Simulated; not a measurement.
# Levels of theory for the phonons of MnS (Fm-3m), part 3 of 3

Aim: how much do the phonons of MnS (Fm-3m) hang on the functional and the potentials, and what does each cost?

DFT PBEsol, scalar-relativistic, plane waves, PAW; PAW set soft_1 (the session's first sound run).

So far, highest optical mode at the zone centre (no LO-TO term) (cm⁻¹): step 10 (phonons at this level, level PBEsol, PAW; PAW set soft 1) 294; step 12 (phonons at this level, level PBEsol+U, PAW; PAW set soft 1, U eff Mn: 3.9 eV) 288.

The database entry behind the starting cell differs from later determinations by our own check (an axis about 0.2 % short against later determinations), so it need not match the best structure at ambient conditions.

### Step 13. Relaxation at the next level, level LDA, PAW; PAW set soft 1

LDA is the simplest rung. It overbinds, so a smaller cell is to be expected. The cell is relaxed at this level first, starting from the base cell; the level goes from PBEsol, PAW; PAW set soft_1 to LDA, PAW; PAW set soft_1.

This step: DFT LDA, scalar-relativistic, plane waves, PAW; PAW set soft_1.

input.yaml

```yaml
crystal:
  lattice:
    - [2.5261304246, 0.0, -2.5261304246]
    - [2.5261304246, -2.5261304246, 0.0]
    - [-2.4867906687, -2.4867906687, -5.0129210933]
  atoms:
    - { symbol: Mn, position: [0.0, 0.5, 0.5], spin: -4.35 }
    - { symbol: Mn, position: [0.0, 0.0, 0.0], spin: 4.35 }
    - { symbol: S, position: [0.500000034, 0.249999983, 0.7499999489] }
    - { symbol: S, position: [0.499999966, 0.750000017, 0.2500000511] }
kpoints:
  mp_grid: { grid: [12, 12, 12] }
hamiltonian:
  xc: lda
  pseudopotentials: { kind: paw, paw: { folder: soft_1 }, xc_functional: pbe }
scf:
  occupations: { method: gaussian, width: 0.02 }
output:
  forces: true
  stress: true
  eigenvalues: true
  populations: true
magnetization:
  spin_polarized: true
relax:
  adjacent_minimum: "off"
  f_tol: 0.001
  max_steps: 60
  cell: { stress_tol: 0.01 }
```

Run with:

```sh
$ dft run input.yaml --threads 4 --pin off --max-ram 16384MiB --backend cpu --events-out ev --progress --plain --runs-dir out
```

Numbers of over 12 decimals in the logs are rounded to 6 here.

Output:

```text
[...]
Crystal: 4 atoms, lattice volume = 63.727 Å³
Basis set: ecut = 420 eV, 1225 PW (Γ)
Bands: 31, of which v1, the nominal top of the filled ones, is band 21 counted from 1 (20 counted from 0)
Symmetry: 12 space group operations
[...]
k-points: 189 of 1728
[...]
Starting moments: Σ|m| = 8.7 μB on 2 of 4 sites
[...]
- { symbol: Mn, position: [0, 0, 0] }
    - { symbol: S, position: [0.500000, 0.250000, 0.750000] }
    - { symbol: S, position: [0.500000, 0.750000, 0.250000] }
--- Löwdin populations: 4 sites ---
  site symbol       q [e]    m [muB]
     0     Mn     14.1517    -4.0075
     1     Mn     14.1517     4.0075
     2      S      6.6789     0.0000
     3      S      6.6789     0.0000
  spilling = 0.008064 (of n_electrons = 42.000000)
[key lines of the parts left out:]
SCF converged after 5 iterations
Magnetization: -0.0000 μB (21.0000 up, 21.0000 down)
Free energy (F): -9422.853453 eV
Fermi energy:    12.349530 eV
P = ⅓ Tr σ = 0.0003 GPa (0.003 kbar)
```

Run time: 75 s. Hardware: 4 threads of Arm Neoverse V1, shared host; peak memory 0.79 GiB.

Step by step:

```csv
step,energy less that of the first step (eV),largest force component (eV/Å),pressure (GPa),volume (Å³)
1,0.0000,0.0000,-4.50,63.73
2,-0.0456,0.0001,-1.88,61.54
3,-0.0555,0.0001,0.04,60.06
4,-0.0555,0.0000,0.00,60.09
5*,-0.0530,0.0000,-0.02,60.09
6,-0.0530,0.0000,0.00,60.08
7*,-0.0530,0.0000,0.00,60.08
```

Relaxation steps marked * repeat the geometry before them on a plane-wave basis chosen anew for their cell, so energy and pressure can jump there.

The run keeps the 12 symmetry operations that it works with, so distortions that break them were not tested.

```csv
"conventional cell, symmetrised",before,after,change
a (Å),3.572,3.497,-2.1 %
b (Å),3.572,3.497,-2.1 %
c (Å),8.649,8.510,-1.6 %
volume (Å³/atom),15.93,15.02,-5.7 %
```

The relaxed structure:

```xyz
4
Lattice="2.4725 0.0000 -2.4725 2.4725 -2.4725 0.0000 -2.4515 -2.4515 -4.9240" Properties=species:S:1:pos:R:3 pbc="T T T"
Mn    0.0105   -2.4620   -2.4620
Mn    0.0000    0.0000    0.0000
S     0.0158   -2.4567   -4.9293
S     2.4778   -2.4673   -2.4673
```

The volume is 15.02 Å³/atom, -5.7 % against the base level.

The cell shrank by 5.7 % in volume.

### Step 14. Phonons at this level, level LDA, PAW; PAW set soft 1

Phonons at this level's own cell.

input.yaml, the sections that differ from step 13:

```yaml
crystal:
  lattice:
    - [2.4725117145, 0.0, -2.4725117145]
    - [2.4725117145, -2.4725117145, 0.0]
    - [-2.4514828113, -2.4514828113, -4.9239945257]
  atoms:
    - { symbol: Mn, position: [0.0, 0.5, 0.5], spin: -4.1 }
    - { symbol: Mn, position: [0.0, 0.0, 0.0], spin: 4.1 }
    - { symbol: S, position: [0.499999988, 0.250000006, 0.750000018] }
    - { symbol: S, position: [0.500000012, 0.749999994, 0.249999982] }
output:
  eigenvalues: true
  populations: true
phonons:
  method: dfpt
# kpoints, hamiltonian, scf, magnetization: as in step 13
# relax: removed
```

Output:

```text
[...]
Crystal: 4 atoms, lattice volume = 60.075 Å³
Basis set: ecut = 420 eV, 1171 PW (Γ), exchange–correlation on 48×48×90 points (8 copies of the dense FFT grid, shifted against one another)
Bands: 31, of which v1, the nominal top of the filled ones, is band 21 counted from 1 (20 counted from 0)
Symmetry: 12 space group operations
[...]
ASR residual per site (eV/Å²): 1.41e-4 1.94e-5 2.97e-6 2.97e-6
[...]
non-analytic LO–TO correction: not included (Born effective charges unavailable; polar crystals: no LO–TO splitting at Γ)
--- Löwdin populations: 4 sites ---
  site symbol       q [e]    m [muB]
     0     Mn     14.1517    -4.0075
     1     Mn     14.1517     4.0075
     2      S      6.6789     0.0000
     3      S      6.6789     0.0000
  spilling = 0.008064 (of n_electrons = 42.000000)
[key lines of the parts left out:]
SCF converged after 7 iterations
Magnetization: -0.0000 μB (21.0000 up, 21.0000 down)
Free energy (F): -9422.853454 eV
Fermi energy:    12.349531 eV
```

The job ended after 7.7 min (4 threads; peak memory 6.3 GiB; 29 min of CPU time).

The highest optical mode at the zone centre (no LO-TO term) is 306.4 cm⁻¹, +12.2 cm⁻¹ against the base run, at a volume -5.7 % from the base. Acoustic zeros apart, the lowest mode solved is real, 88.9 cm⁻¹.

### Step 15. Relaxation at the next level, level PBE, PAW; PAW set soft 1

PBE is the common GGA; it tends to give cells a little large. The cell is relaxed at this level first, starting from the base cell; the level goes from PBEsol, PAW; PAW set soft_1 to PBE, PAW; PAW set soft_1.

This step: DFT PBE, scalar-relativistic, plane waves, PAW; PAW set soft_1.

input.yaml

```yaml
crystal:
  lattice:
    - [2.5261304246, 0.0, -2.5261304246]
    - [2.5261304246, -2.5261304246, 0.0]
    - [-2.4867906687, -2.4867906687, -5.0129210933]
  atoms:
    - { symbol: Mn, position: [0.0, 0.5, 0.5], spin: -4.35 }
    - { symbol: Mn, position: [0.0, 0.0, 0.0], spin: 4.35 }
    - { symbol: S, position: [0.500000034, 0.249999983, 0.7499999489] }
    - { symbol: S, position: [0.499999966, 0.750000017, 0.2500000511] }
kpoints:
  mp_grid: { grid: [12, 12, 12] }
hamiltonian:
  xc: pbe
  pseudopotentials: { kind: paw, paw: { folder: soft_1 } }
scf:
  occupations: { method: gaussian, width: 0.02 }
output:
  forces: true
  stress: true
  eigenvalues: true
  populations: true
magnetization:
  spin_polarized: true
relax:
  adjacent_minimum: "off"
  f_tol: 0.001
  max_steps: 60
  cell: { stress_tol: 0.01 }
```

Output:

```text
[...]
Crystal: 4 atoms, lattice volume = 63.727 Å³
Basis set: ecut = 420 eV, 1225 PW (Γ), exchange–correlation on 48×48×90 points (8 copies of the dense FFT grid, shifted against one another)
Bands: 31, of which v1, the nominal top of the filled ones, is band 21 counted from 1 (20 counted from 0)
Symmetry: 12 space group operations
[...]
- { symbol: Mn, position: [0, 0, 0] }
    - { symbol: S, position: [0.500000, 0.250000, 0.750000] }
    - { symbol: S, position: [0.500000, 0.750000, 0.250000] }
--- Löwdin populations: 4 sites ---
  site symbol       q [e]    m [muB]
     0     Mn     14.0197    -4.3532
     1     Mn     14.0197     4.3532
     2      S      6.8367     0.0000
     3      S      6.8367     0.0000
  spilling = 0.006836 (of n_electrons = 42.000000)
[key lines of the parts left out:]
SCF converged after 11 iterations
Magnetization: 0.0000 μB (21.0000 up, 21.0000 down)
Free energy (F): -9603.950468 eV
Fermi energy:    10.938743 eV
P = ⅓ Tr σ = -0.0040 GPa (-0.040 kbar)
```

It took 56 s on 4 threads; peak memory 0.82 GiB; 3.7 min of CPU time.

Relaxation path:

```csv
step,energy less that of the first step (eV),largest force component (eV/Å),pressure (GPa),volume (Å³)
1,0.0000,0.0000,5.08,63.73
2,-0.0503,0.0000,1.63,66.26
3,-0.0561,0.0000,0.11,67.53
4,-0.0560,0.0000,0.00,67.63
5*,-0.0591,0.0000,0.00,67.63
```

Relaxation steps marked * repeat the geometry before them on a plane-wave basis chosen anew for their cell, so energy and pressure can jump there.

Forces are held to the 12 operations that the run works with; a distortion that breaks them can't arise in this run.

```csv
"conventional cell, symmetrised",before,after,change
a (Å),3.572,3.642,+1.9 %
b (Å),3.572,3.642,+1.9 %
c (Å),8.649,8.830,+2.1 %
volume (Å³/atom),15.93,16.91,+6.1 %
```

Final coordinates:

```xyz
4
Lattice="2.5753 0.0000 -2.5753 2.5753 -2.5753 0.0000 -2.5403 -2.5403 -5.1157" Properties=species:S:1:pos:R:3 pbc="T T T"
Mn    0.0175   -2.5578   -2.5578
Mn    0.0000    0.0000    0.0000
S     0.0263   -2.5491   -5.1244
S     2.5841   -2.5666   -2.5666
```

The volume is 16.91 Å³/atom, +6.1 % against the base level.

### Step 16. Phonons at this level, level PBE, PAW; PAW set soft 1

Phonons at this level's own cell.

input.yaml, the sections that differ from step 15:

```yaml
crystal:
  lattice:
    - [2.5753437316, 0.0, -2.5753437316]
    - [2.5753437316, -2.5753437316, 0.0]
    - [-2.5403176486, -2.5403176486, -5.1156613802]
  atoms:
    - { symbol: Mn, position: [0.0, 0.5, 0.5], spin: -4.5 }
    - { symbol: Mn, position: [0.0, 0.0, 0.0], spin: 4.5 }
    - { symbol: S, position: [0.4999999967, 0.2500000017, 0.750000005] }
    - { symbol: S, position: [0.5000000033, 0.7499999983, 0.249999995] }
output:
  eigenvalues: true
  populations: true
phonons:
  method: dfpt
  dielectric: true
  rigid_motions: translations
# kpoints, hamiltonian, scf, magnetization: as in step 15
# relax: removed
```

Output:

```text
[...]
Crystal: 4 atoms, lattice volume = 67.626 Å³
Basis set: ecut = 420 eV, 1291 PW (Γ), exchange–correlation on 90×90×90 points (8 copies of the dense FFT grid, shifted against one another)
Bands: 31, of which v1, the nominal top of the filled ones, is band 21 counted from 1 (20 counted from 0)
Symmetry: 12 space group operations
[...]
k-points: 189 of 1728
[...]
ω (cm⁻¹)  modes    IR ((D/Å)²/amu)
[...]
171.00      1             0.0000
        177.73      1            16.9351
        257.96      1            15.8900
        282.53      1             0.0000
--- Löwdin populations: 4 sites ---
  site symbol       q [e]    m [muB]
     0     Mn     14.0197    -4.3532
     1     Mn     14.0197     4.3532
     2      S      6.8367    -0.0000
     3      S      6.8367    -0.0000
  spilling = 0.006836 (of n_electrons = 42.000000)
[key lines of the parts left out:]
SCF converged after 5 iterations
Magnetization: 0.0000 μB (21.0000 up, 21.0000 down)
Free energy (F): -9603.950468 eV
Fermi energy:    10.938741 eV
```

Run time: 13 min. Hardware: 4 threads; peak memory 5.5 GiB.

Without the LO-TO term. Patterns of degenerate modes are one choice out of their space. The modes at Γ (shares of kinetic energy by element, %):

```csv
mode,frequency (cm⁻¹),Mn %,S %
1,0.0,63,37
2,0.0,63,37
3,0.0,63,37
4,92.1,100,0
5,92.1,100,0
6,121.0,37,63
7,121.0,37,63
8,140.9,0,100
9,140.9,0,100
10,171.0,100,0
11,204.5,37,63
12,282.5,0,100
```

The highest optical mode at the zone centre (no LO-TO term) is 282.5 cm⁻¹, -11.6 cm⁻¹ against the base run, at a volume +6.1 % from the base. Acoustic zeros apart, the lowest mode solved is real, 92.1 cm⁻¹.

The log warns of the k mesh: “the force constants stand on the 12×12×12 k-mesh, whose period is 13.99 times the interband length at k = (0.0000, 0.0000, -0.5000) (spin ↑), direct gap 1.105 eV, under 14: take them and everything formed from them as unconverged”.

### Step 17. The series together

Times are for 4 threads of Arm Neoverse V1, shared host. The series side by side:

```csv
no.,level,highest optical mode at the zone centre (no LO-TO term) (cm⁻¹),volume per atom (Å³),lowest optical zone-centre mode (cm⁻¹),time,memory (GiB)
1,"PBEsol, PAW; PAW set soft_1",294.2,15.93,94.98,20 min,11
2,"PBEsol+U, PAW; PAW set soft_1",288.4,17.54,124.1,20 min,7.2
3,"LDA, PAW; PAW set soft_1",306.4,15.02,88.86,7.7 min,6.3
4,"PBE, PAW; PAW set soft_1",282.5,16.91,92.09,13 min,5.5
```

### Step 18. Results

| Property | Result |
| --- | --- |
| highest optical mode at the zone centre (no LO-TO term), PBEsol, PAW; PAW set soft_1 | 294 cm⁻¹ |
| highest optical mode at the zone centre (no LO-TO term), PBEsol+U, PAW; PAW set soft_1 | 288 cm⁻¹ |
| highest optical mode at the zone centre (no LO-TO term), LDA, PAW; PAW set soft_1 | 306 cm⁻¹ |
| highest optical mode at the zone centre (no LO-TO term), PBE, PAW; PAW set soft_1 | 283 cm⁻¹ |

Across the rungs the highest optical mode at the zone centre (no LO-TO term) spans 283 cm⁻¹ (PBE, PAW; PAW set soft_1) to 306 cm⁻¹ (LDA, PAW; PAW set soft_1), a spread of 8.1 % of the base value, while the cell spans 15.02 (LDA, PAW; PAW set soft_1) to 17.54 Å³/atom (PBEsol+U, PAW; PAW set soft_1). The phonon runs cost from 29 min (LDA, PAW; PAW set soft_1) to 79 min (PBEsol, PAW; PAW set soft_1) of CPU time. The rungs differ in method, mesh or in what they compute (field response, Raman tensors), so these times are not like for like. The lowest optical mode at Γ spans 89 cm⁻¹ (LDA, PAW; PAW set soft_1) to 124 cm⁻¹ (PBEsol+U, PAW; PAW set soft_1). The gap on the mesh is under 0.05 eV for LDA, PAW; PAW set soft_1 and larger for the other rungs. With the field response the log warns that the k mesh is coarse for the force constants too, so the frequencies may not be converged. The magnetic order is imposed (antiferromagnetic, q = (0.5, 0.5, 0.5), in the reciprocal basis of the primitive cell) and the runs use its cell of 4 atoms, a multiple of the chemical cell, so that Γ here also holds zone-boundary modes of the chemical cell; it can lower the symmetry of the database entry. The magnetic state is the one that the run reached from its starting moments; a lower one was not ruled out. With no gap, or one that is small against the smearing, the frequencies hang on the k mesh and the smearing, most of all near Kohn anomalies. A semilocal functional can close a gap that the real compound would have, so the metallic treatment may be an artefact of the level. The PAW files were made for PBE and serve the other functionals too. These are harmonic frequencies at zero temperature: anharmonic shifts, linewidths and thermal expansion are left out.

[Logs are printed without paths, hosts, clocks, repeated set-up lines and the standing remarks that a program may print on its own settings, such as how far it seeks lower states.]

[Hosts, paths, dates, database ids (printed as entryN), source tags and the programs' standing remarks are cut or masked in the printed files.]
